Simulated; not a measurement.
# Monolayer T-MnO2: surface electronic structure, part 4 of 4

Aim: the bands that angle-resolved photoemission would see on monolayer T-MnO2, and the vacuum level.

DFT, LDA+U, plane-wave PAW, default files, scalar-relativistic.

So far, gap on the k-mesh (eV): step 2 (the crystal that the slab is cut from) 1.83.

## Step 4: Bands by layer (continued)

Sums over each group's atoms; left-over states aren't shared out by site. Site centres, by row:

```
  group  element  shell  occupied states  centre of occupied part (eV)  centre up to the window's top (eV)
layer 1        O     2s            1.809                        -15.85                              -14.63
layer 1        O     2p            4.795                         -2.73                              -1.573
layer 2       Mn     4s           0.4058                        -12.74                              -4.992
layer 2       Mn     3d            5.198                        -4.469                             -0.5083
layer 3        O     2s            1.809                        -15.85                              -14.63
layer 3        O     2p            4.795                         -2.73                              -1.573
```

Shapes are the site's partial DOS without matrix elements, which overweights lines from ligand s bands. Emission peaks, by row:

```
          line  energy (eV)  height (%)
           O K       -3.956       69.84
           O K       -2.006       76.11
           O K       -1.006       87.05
           O K      -0.4057         100
O K, E along x       -4.056       84.19
O K, E along x       -2.006       79.96
O K, E along x       -1.006       62.31
O K, E along x      -0.4557       68.67
O K, E along y       -4.056       84.19
O K, E along y       -2.006       79.96
O K, E along y       -1.006       62.31
O K, E along y      -0.4557       68.67
O K, E along z       -3.756       44.79
O K, E along z       -2.106       69.75
O K, E along z       -1.006       136.5
O K, E along z      -0.3557       167.3
    Mn L-alpha       -16.61       8.498
    Mn L-alpha       -4.056         100
    Mn L-alpha       -2.256       56.67
    Mn L-alpha       -1.106       39.05
```

The spectra weight each projected shell by its atomic cross section (Dirac–Hartree–Slater) and angular factor, for unpolarised light with the analyser at 54.7° from the beam. Broadening, on top of any smearing of the DOS itself: a Gaussian of 0.1 eV and a Lorentzian of 0.2 eV plus 0.08 times the binding energy (full widths), Fermi edge at 300 K. Each atom is damped by exp[−depth/(λ cos θ)], θ = 75° from the normal, λ from the universal curve. Curves are cut 10 eV under the photon energy, above any shell that the free atom's threshold puts out of reach, or at the lower edge of the window: 20.4 eV at 60 eV, 20.4 eV at 150 eV, 20.4 eV at 1486.7 eV and 20.4 eV at 9251.7 eV. A star in tables and legends marks shells that hold the states left over by the projection (0.6 % of the filled ones), a stand-in for orbitals that the files don't project on. Dipole terms alone, which is rough above 3 keV; no background, satellites or final-state effects.

Share of each shell in the spectrum's area (%), by photon energy:

```
shell  60 eV  150 eV  1486.7 eV  9251.7 eV
 O 2s    9.5    18.0       60.4       83.5
 O 2p   56.4    32.4       10.9        2.5
Mn 4s    0.1     0.2        2.1        9.7
Mn 3d   34.0    49.3       26.3        4.1
```

Cross sections used, in Mb an electron:

```
shell  60 eV  150 eV  1486.7 eV  9251.7 eV
 O 2s   0.41    0.15     9.4e-4     4.8e-6
 O 2p   0.89   0.098     6.3e-5     5.3e-8
Mn 4s  0.045   0.014     3.0e-4     4.9e-6
Mn 3d    1.3    0.32     2.8e-4     1.6e-7
```

Regions along c: top from 9.9 to 13.4 Å, middle from 7.2 to 9.6 Å.

States with weight above 0.08 nearest the zero at K of the zone, within the window kept, -6.8 to 5.1 eV (levels that the program groups as degenerate share a row):

```
E (eV)  weight, total  weight, top  weight, middle  spin
 -3.99           1.00         0.03            0.84  down
 -3.27           1.00         0.00            0.98    up
 -3.15           2.00         0.08            1.62    up
 -2.02           1.00         0.04            0.80    up
 -1.97           1.00         0.04            0.80  down
 -1.83           2.00         0.17            1.27  down
 -0.79           2.00         0.10            1.55    up
  2.76           2.00         0.06            1.75    up
  3.16           1.00         0.01            0.96  down
  3.76           2.00         0.03            1.90  down
```

States with weight above 0.08 nearest the zero at Γ of the zone, within the window kept, -6.8 to 5.1 eV (levels that the program groups as degenerate share a row):

```
E (eV)  weight, total  weight, top  weight, middle  spin
 -4.10           2.00         0.02            1.84  down
 -4.03           1.00         0.10            0.59  down
 -3.35           2.00         0.01            1.96    up
 -0.94           1.00         0.12            0.58  down
 -0.90           1.00         0.12            0.58    up
 -0.53           2.00         0.04            1.70  down
 -0.47           2.00         0.04            1.70    up
 -0.14           1.00         0.07            0.73    up
  2.74           2.00         0.00            1.98  down
  3.64           2.00         0.03            1.80    up
```

States with weight above 0.08 nearest the zero at M of the zone, within the window kept, -6.8 to 5.1 eV (levels that the program groups as degenerate share a row):

```
E (eV)  weight, total  weight, top  weight, middle  spin
 -2.85           1.00         0.00            0.99    up
 -2.27           1.00         0.02            0.91    up
 -2.09           1.00         0.08            0.65  down
 -2.04           1.00         0.02            0.86    up
 -2.01           1.00         0.02            0.86  down
 -1.13           1.00         0.09            0.61    up
 -1.12           1.00         0.09            0.61  down
 -1.11           1.00         0.04            0.80    up
  2.84           1.00         0.04            0.87    up
  2.95           1.00         0.02            0.91  down
```

The largest force component on a free atom is 0.029 eV/Å, so the atoms are at rest for these settings too.

## Step 5: Results

```yaml
ionisation_potential: 8.71 eV
electron_affinity_kohn_sham: 6.37 eV
```

In words: The valence top of monolayer T-MnO2 lies 8.71 eV below the vacuum and the lowest empty level 6.37 eV. The gap on the path is indirect, from a point between K and Γ to a point between Γ and M. The scalar-relativistic gap is 0.51 eV wider than in the crystal as given, the usual direction, since the bands that disperse along the stacking narrow in few sheets; relaxation of the sheet may add to it. At 1486.7 eV the valence spectrum has its highest listed peaks within 13 eV at 0.5 eV (O 2p), 1.1 eV (mixed, O 2p leading), 2.0 eV (mixed, Mn 3d leading) and 3.9 eV (Mn 3d), and the deeper O 2s line at 16.6 eV is higher still. The shell named is the one with most of the intensity, cross sections included, not always the one with most states there. In the main run, from 1486.7 eV towards hard X-rays the O 2s share grows by 23 points, as its cross section falls more slowly with photon energy than those of the shells it gains on. The state is magnetic, reached from one typed start. The structure comes from a computed Materials Project entry, not from a measurement. Where the k-mesh misses a band edge that the path finds, ionisation potential and affinity are moved to the path's edges (step: bands). The metal moments are parallel here, while many such compounds order antiferromagnetically, which changes gaps and band edges. The affinity uses the Kohn–Sham gap, which is too small, so the true affinity is lower and the true ionisation potential usually higher.

Measured cost of the runs behind these results (MnO2, 3 atoms, cutoff 420 eV), all on 2 threads of Arm Neoverse V2, shared host:

| run | level | k-mesh | dense mesh | wall time |
| --- | --- | --- | --- | --- |
| SCF, fields at the nuclei and DOS | LDA+U, spin-polarised | 12×12×6 | 18×18×10 | 18 s |
| cell relaxation | LDA+U+D3(BJ), spin-polarised | 12×12×1 | – | 21 s |
| SCF, states at listed k-points, fields at the nuclei and DOS | LDA+U, spin-polarised | 12×12×1 | – | 13 s |

[Logs are printed without paths, hosts, clocks, repeated set-up lines and the standing remarks that a program may print on its own settings, such as how far it seeks lower states.]

[Hosts, paths, dates, database ids (printed as entryN), source tags and the programs' standing remarks are cut or masked in the printed files.]

[Maps of the electrostatic potential energy from the program leave out the sawtooth potential of an applied field or a dipole correction, so their vacuum need not be flat; work functions include it.]
